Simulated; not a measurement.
## Where Ge_Al puts its levels in the gap of AlH3 (Fd-3m)

Aim: at which Fermi levels does Ge_Al in AlH3 (Fd-3m) change its charge? The model is a cell of 128 host atoms with 1 Al taken out and 1 Ge put in.

Calculated with an electronic-structure code; place-levels on LDA runs: charge-transition levels and formation energies with image-charge correction and potential alignment at the atomic sites.

## (1) Starting point

The cell holds 128 atoms: 31 Al, 96 H and 1 Ge. Its edges and angles: a = 12.656 Å, b = 12.656 Å, c = 12.656 Å, α = 60.0°, β = 60.0°, γ = 60.0°. It derives from AlH3 (space group Fd-3m). Nearest the centre at fractional (0.562, 0.312, 0.312): Ge65 at 0.00 Å, H74 at 1.71 Å, H16 at 1.71 Å, H71 at 1.71 Å, H13 at 1.71 Å, H69 at 1.71 Å, H11 at 1.71 Å, Al68 at 3.16 Å.

The host's dielectric constants go in as inputs: 3.71 for the electrons alone, 7.72 with the ions, computed on the host (DFPT, LDA).

The cell's shortest repeat is 12.7 Å.

## (2) What was run first

A transition level is the Fermi level at which two charge states cost the same, so each charge needs its own total energy, at its own relaxed structure.

Random displacements of about 0.03 Å break the site symmetry at the start, so that the relaxation can reach a distorted minimum if there is one. Forces are taken at the zone centre alone. The cell holds 1 electron more than the neutral one, with a uniform background that keeps it neutral on the whole.

One of the inputs; charge, spin and start change from state to state.

qm1.relax/input.yaml reads:

```yaml
crystal:
  lattice:
    - [0.0, 8.94912975, 8.94912975]
    - [8.94912975, 0.0, 8.94912975]
    - [8.94912975, 8.94912975, 0.0]
  atoms:
    - { symbol: Al, position: [0.0625, 0.3125, 0.3125] }
    - { symbol: Al, position: [0.3125, 0.0625, 0.3125] }
[... 1 atom line left out ...]
    - { symbol: Al, position: [0.3125, 0.3125, 0.3125] }
[... 6 atom lines left out ...]
    - { symbol: H, position: [0.47373169, 0.47373169, 0.27626831] }
    - { symbol: H, position: [0.27626831, 0.27626831, 0.47373169] }
    - { symbol: H, position: [0.47373169, 0.27626831, 0.47373169] }
    - { symbol: H, position: [0.27626831, 0.47373169, 0.27626831] }
    - { symbol: H, position: [0.27626831, 0.47373169, 0.47373169] }
    - { symbol: H, position: [0.47373169, 0.27626831, 0.27626831] }
[... 2 atom lines left out ...]
    - { symbol: Al, position: [0.3125, 0.3125, 0.5625] }
[... 14 atom lines left out ...]
    - { symbol: Al, position: [0.3125, 0.5625, 0.3125] }
[... 30 atom lines left out ...]
    - { symbol: Ge, position: [0.5625, 0.3125, 0.3125] }
    - { symbol: Al, position: [0.8125, 0.0625, 0.3125] }
    - { symbol: Al, position: [0.8125, 0.3125, 0.0625] }
    - { symbol: Al, position: [0.8125, 0.3125, 0.3125] }
    - { symbol: H, position: [0.65126831, 0.15126831, 0.34873169] }
    - { symbol: H, position: [0.84873169, 0.34873169, 0.15126831] }
    - { symbol: H, position: [0.65126831, 0.34873169, 0.15126831] }
    - { symbol: H, position: [0.84873169, 0.15126831, 0.34873169] }
    - { symbol: H, position: [0.84873169, 0.15126831, 0.15126831] }
    - { symbol: H, position: [0.65126831, 0.34873169, 0.34873169] }
[... 20 atom lines left out ...]
    - { symbol: H, position: [0.77626831, 0.47373169, 0.97373169] }
[... 32 atom lines left out ...]
    - { symbol: H, position: [0.97373169, 0.77626831, 0.77626831] }
  host:
    repeats: [2, 2, 2]
    atoms:
      - { symbol: Al, position: [0.125, 0.625, 0.625] }
      - { symbol: Al, position: [0.625, 0.125, 0.625] }
      # ... 14 more atoms of the perfect host
total_charge: -1
basis:
  ecutwfc: 420
  xc_grid: 2
hamiltonian:
  xc: lda
kpoints:
  mp_grid: { grid: [1, 1, 1] }
scf:
  occupations: { method: fixed }
  max_iter: 60
output:
  forces: true
  charged_corrections:
    epsilon: 3.71
    static_epsilon: 7.72
    defect_position: [0.5625, 0.3125, 0.3125]
relax:
  f_tol: 0.02
  max_steps: 80
  random_displacement: { amplitude: 0.03, seed: 2020 }
checkpoint:
  write: "../qm1.relax.run"
  compress: false
  write_wavefunctions: true
  write_every: 100000
```

The run is started by

```console
$ dft run input.yaml --threads 2 --pin off --max-ram 3768MiB --backend cpu --events-out ev --progress --plain --runs-dir out
```

The run of this state that the levels use, under LDA:

qm1.point/input.yaml reads:

```yaml
crystal:
  checkpoint: "../qm1.relax.run"
  host: checkpoint
total_charge: -1
basis:
  ecutwfc: 420
  xc_grid: 2
hamiltonian:
  xc: lda
kpoints:
  mp_grid: { grid: [1, 1, 1] }
scf:
  occupations: { method: fixed }
  max_iter: 60
output:
  forces: true
  eigenvalues: true
  charged_corrections:
    epsilon: 3.71
    static_epsilon: 7.72
    defect_position: [0.5625, 0.3125, 0.3125]
  eigenstates: { localisation: true }
  populations: true
  band_densities: [{ bands: [v1, v1] }, { bands: [c1, c1] }]
  write_density: true
  write_potential: true
  volumetric_format: npy
checkpoint:
  write: "../qm1.point.run"
  compress: false
  write_wavefunctions: false
  write_every: 100000
```

Relaxations under LDA at the zone centre alone; times on 2 threads of Arm Neoverse V2, shared host:

| charge | moment (μB) | occupations | outcome | steps | largest displacement against the far atoms (Å) | time |
| --- | --- | --- | --- | --- | --- | --- |
| −1 | 0 | fixed | converged | 5 | 0.18 | 60 s |
| 0 | 1 | fixed | converged | 4 | 0.06 | 94 s |
| +1 | 0 | fixed | converged | 5 | 0.07 | 54 s |

Single points under LDA at the zone centre alone; times on 2 threads of Arm Neoverse V2, shared host:

| charge | moment (μB) | occupations | outcome | time |
| --- | --- | --- | --- | --- |
| −1 | 0 | fixed | converged | 24 s |
| 0 | 1 | fixed | converged | 63 s |
| +1 | 0 | fixed | converged | 25 s |

Distances (Å) from Ge65 to the nearest atoms after relaxation with LDA:

| charge | moment (μB) | 1. | 2. | 3. | 4. | 5. | 6. |
| --- | --- | --- | --- | --- | --- | --- | --- |
| −1 | 0 | H 1.80 | H 1.80 | H 1.80 | H 1.80 | H 1.80 | H 1.80 |
| 0 | 1 | H 1.72 | H 1.72 | H 1.72 | H 1.72 | H 1.72 | H 1.72 |
| +1 | 0 | H 1.66 | H 1.66 | H 1.66 | H 1.66 | H 1.66 | H 1.66 |

## (3) Levels against the band edges, LDA

A charged cell interacts with its images and the background, and its potential has another zero than the host's. place-levels removes the first by a point-charge model, screened by the static dielectric constant since the ions have relaxed around the charge, and the second by comparing potentials at atoms far from the defect.

The host is a run of the defect-free crystal in the same cutoffs, grids and k-points, so that basis and sampling errors cancel in part in the differences. The host is run in a cell of 16 atoms on a matching mesh. Its band edges are searched through the zone by a band path, so the gap is smaller than, or equal to, that on the mesh. Chemical potentials are energies per atom of Al (fcc) and Ge (diamond), run with the same functional and cutoff.

levels.point.yaml reads:

```yaml
host:
  run: host.point.run
states: [qm1.point.run, q0_M1.point.run, qp1.point.run]
geometry_from:
  qm1.point.run: qm1.relax.run
  q0_M1.point.run: q0_M1.relax.run
  qp1.point.run: qp1.relax.run
  host.point.run: host.relax.run
chemical_potentials:
  Al:
    energy: -512.883432
    dataset: <sha256 of the dataset>
  Ge:
    energy: -4215.719572
    dataset: <sha256 of the dataset>
```

The run is started by

```console
$ dft place-levels levels.point.yaml -- --threads 2 --pin off --max-ram 3768MiB
```

Numbers of over 12 decimals in the logs are rounded to 6 here.

What it wrote:

```text
[... repeated set-up lines and file paths are left out, and long positions are rounded to six places ...]
(+1/0) 1.516 eV above the valence edge, 1.338 eV under the conduction edge
(0/-1) 1.784 eV above the valence edge, 1.069 eV under the conduction edge
formation energy of charge +1: +0.978 eV with the Fermi level at the valence edge
formation energy of charge 0: +2.493 eV with the Fermi level at the valence edge
formation energy of charge -1: +4.277 eV with the Fermi level at the valence edge
  edges by lda, gap 2.854 eV; the host is sampled to repeats of 12.66 Å
  the defect's cells are sampled to repeats of 12.66 Å, like sampling
  charge +1: -21612.9604 eV with its correction of +0.257 eV, at epsilon 7.72, aligned at sites: +0.0178 eV, mean over 13 atomic sites at or beyond 6.33 Å from the defect at [0.5625, 0.3125, 0.3125], with -0.011186 for the charge's moments and without [...]
  charge 0: +0.000 eV for its dipole among its images, +0.000 omitted
  charge -1: -21609.7988 eV with its correction of +0.074 eV, at epsilon 7.72, aligned at sites: +0.1644 eV, mean over 13 atomic sites at or beyond 6.33 Å from the defect at [0.5625, 0.3125, 0.3125], with +0.016538 for the charge's moments and without [...]
  of states[2] (qp1.point.run): how wide its charge is, is not read beside other atoms or cores, and a band state would take no correction. [...]
  of states[1] (q0_M1.point.run): its only k-point is the zone centre, where a defect's energies can be off by tenths of an eV or more: see "From the zone centre to a mesh" in the quickstart
  of states[0] (qm1.point.run): how wide its charge is, is not read beside other atoms or cores, and a band state would take no correction. [...]
```

Run time: 0.21 s. Hardware: 2 threads of Arm Neoverse V2, shared host.

Levels between the charges placed, in eV above the valence top:

|  | gap (eV) | (+1/0) | (0/−1) |
| --- | --- | --- | --- |
| LDA | 2.85 | 1.52 | 1.78 |

Corrections by state:

| charge | moment (μB) | image terms and alignment (eV) | band filling (eV) | ε used | over the lowest of its charge, as the program ranks them, band filling apart (eV) |
| --- | --- | --- | --- | --- | --- |
| +1 | 0.0 | 0.257 | - | 7.72 | 0.000 |
| 0 | 1.0 | 0.000 | - | - | 0.000 |
| −1 | 0.0 | 0.074 | - | 7.72 | 0.000 |

From the program's caveats on the states, each cut to its opening words:

- charge +1, −1: how wide its charge is, is not read beside other atoms or cores, and a band state would take no correction
- charge +1, 0 (1 μB), −1: its only k-point is the zone centre, where a defect's energies can be off by tenths of an eV or more
- charge −1: its alignment with the host at atomic sites is doubtful: the bonds of the host's hydrogens, which are not read, differ in the charged cell from the host's by [...]

The host's formation energy from the elements is -0.101 eV per atom; it sets how far the chemical potentials can move.

Limit set by the element alone; other compounds of these elements are not counted. Chemical potentials from the elements' reference states: Al 0.00 eV, H -0.14 eV, Ge 0.00 eV. Formation energy by charge state (Al-rich; gap 2.85 eV):

| charge | at valence top (eV) | at conduction bottom (eV) | correction included (eV) |
| --- | --- | --- | --- |
| +1 | 0.98 | 3.83 | 0.26 |
| 0 | 2.49 | 2.49 | 0.00 |
| −1 | 4.28 | 1.42 | 0.07 |

Fermi level (eV), lowest formation energy (eV) and a bar from the least value:
```
     0.00       0.98 
     0.26       1.24 #####
     0.52       1.50 ##########
     0.78       1.76 ###############
     1.04       2.01 #####################
     1.30       2.27 ##########################
     1.56       2.49 ##############################
     1.82       2.46 #############################
     2.08       2.20 ########################
     2.34       1.94 ###################
     2.59       1.68 ##############
     2.85       1.42 #########
```

Limit set by the element alone; other compounds of these elements are not counted. Chemical potentials from the elements' reference states: H 0.00 eV, Al -0.41 eV, Ge 0.00 eV. Formation energies (H-rich), with the Fermi level at the valence top and at the conduction bottom (gap 2.85 eV):

| charge | at valence top (eV) | at conduction bottom (eV) | correction included (eV) |
| --- | --- | --- | --- |
| +1 | 0.57 | 3.43 | 0.26 |
| 0 | 2.09 | 2.09 | 0.00 |
| −1 | 3.87 | 1.02 | 0.07 |

```csv
Fermi level (eV),lowest formation energy (eV)
0.00,0.57
0.26,0.83
0.52,1.09
0.78,1.35
1.04,1.61
1.30,1.87
1.56,2.09
1.82,2.05
2.08,1.80
2.34,1.54
2.59,1.28
2.85,1.02
```

## (4) What a wrong or other choice does

In this try the input is made faulty on purpose, to show what that does.

A choice is tested by changing it alone.

levels.try0.yaml is levels.point.yaml with these lines changed:

```diff
+epsilon: 3.71
+static_epsilon: 3.71
```

The run is started by

```console
$ dft place-levels levels.try0.yaml -- --threads 2 --pin off --max-ram 3768MiB
```

What it wrote:

```text
(+1/0) 1.341 eV above the valence edge, 1.512 eV under the conduction edge
(0/-1) 1.958 eV above the valence edge, 0.895 eV under the conduction edge
formation energy of charge +1: +1.152 eV with the Fermi level at the valence edge
formation energy of charge 0: +2.493 eV with the Fermi level at the valence edge
formation energy of charge -1: +4.451 eV with the Fermi level at the valence edge
  edges by lda, gap 2.854 eV; the host is sampled to repeats of 12.66 Å
[... the lines on each state left out ...]
```

Elapsed: 0.2 s, on 2 threads of Arm Neoverse V2, shared host.

The change: the electronic dielectric constant for relaxed ions.

Levels in eV above the valence top; the changed ones are not the defect's:

|  | gap (eV) | (+1/0) | (0/−1) |
| --- | --- | --- | --- |
| changed | 2.85 | 1.34 | 1.96 |
| as set up | 2.85 | 1.52 | 1.78 |

The largest shift is 0.17 eV.

## (5) A changed set-up

In this try the input is made faulty on purpose, to show what that does.

Another version of the file is tried.

levels.try1.yaml is levels.point.yaml with these lines changed:

```diff
-  Al:
-    energy: -512.883432
-    dataset: <sha256 of the dataset>
-  Ge:
-    energy: -4215.719572
-    dataset: <sha256 of the dataset>
+  Al: -512.883432
+  Ge: -4215.719572
```

The run is started by

```console
$ dft place-levels levels.try1.yaml -- --threads 2 --pin off --max-ram 3768MiB
```

What it wrote:

```text
Error: YAML parse error: error: line 10 column 3: chemical_potentials.Al: expected a mapping of `energy` and `dataset` (the content sha256 that the runs behind the energy print of the element's pseudopotential file), got a number
  --> <input>:10:3
   |
 8 |   host.point.run: host.relax.run
 9 | chemical_potentials:
10 |   Al: -512.883432
   |   ^ chemical_potentials.Al: expected a mapping of `energy` and `dataset` (the content sha256 that the runs behind the energy print of the element's pseudopotential file), got a number
11 |   Ge: -4215.719572
   |
```

Elapsed: 0.01 s, on 2 threads of Arm Neoverse V2, shared host.

The change: chemical potentials as bare numbers.

The command refused this file.

## (6) What came out

```
gap of the host                                                          : 2.85 eV (LDA)
level (plus 1/0)                                                         : 1.52 eV above the valence top
level (0/minus 1)                                                        : 1.78 eV above the valence top
lowest of the charges placed, just above the valence top (0.02 eV)       : +1
lowest of the charges placed, just below the conduction bottom (0.02 eV) : −1
lowest formation energy at mid-gap of the charges run, Al-rich           : 2.40 eV
lowest formation energy at mid-gap of the charges run, H-rich            : 2.00 eV
```

What this shows: Of the charges placed (−1, 0 and +1), the lowest changes at 1.52 eV (+1/0) and 1.78 eV (0/−1) above the valence top, in a gap of 2.85 eV. Charges above +1 and below −1 were not placed, so these runs say nothing of levels that involve them. States placed: +1 at 0 μB; 0 at 1 μB; −1 at 0 μB. Other spin states or structures, where not listed, weren't placed. Ge is taken at its element; compounds, which aren't counted here, bound the chemical potentials and would shift these formation energies. The program doubts the alignment of potentials for at least one state, a sign that the cell is small. Keep in mind: sampling at the zone centre alone can move energies of charged and open-shell states by tenths of an eV or more in cells of this size; LDA makes the gap too small and tends to spread out bound carriers.

[Logs are printed without paths, hosts, clocks, repeated set-up lines and the standing remarks that a program may print on its own settings, such as how far it seeks lower states.]

[Hosts, paths, dates, database ids (printed as entryN), source tags and the programs' standing remarks are cut or masked in the printed files.]

[Where a table of states has a column of steps, it counts the stored structures, which are thinned; the runs took as many ionic steps or more.]

[A defect's name tells the site on which it was built; relaxed atoms can leave that site.]

[For some hosts the program warned that the k-mesh of the response run may be too coarse for force constants and the static dielectric constant; such warnings are not shown here.]
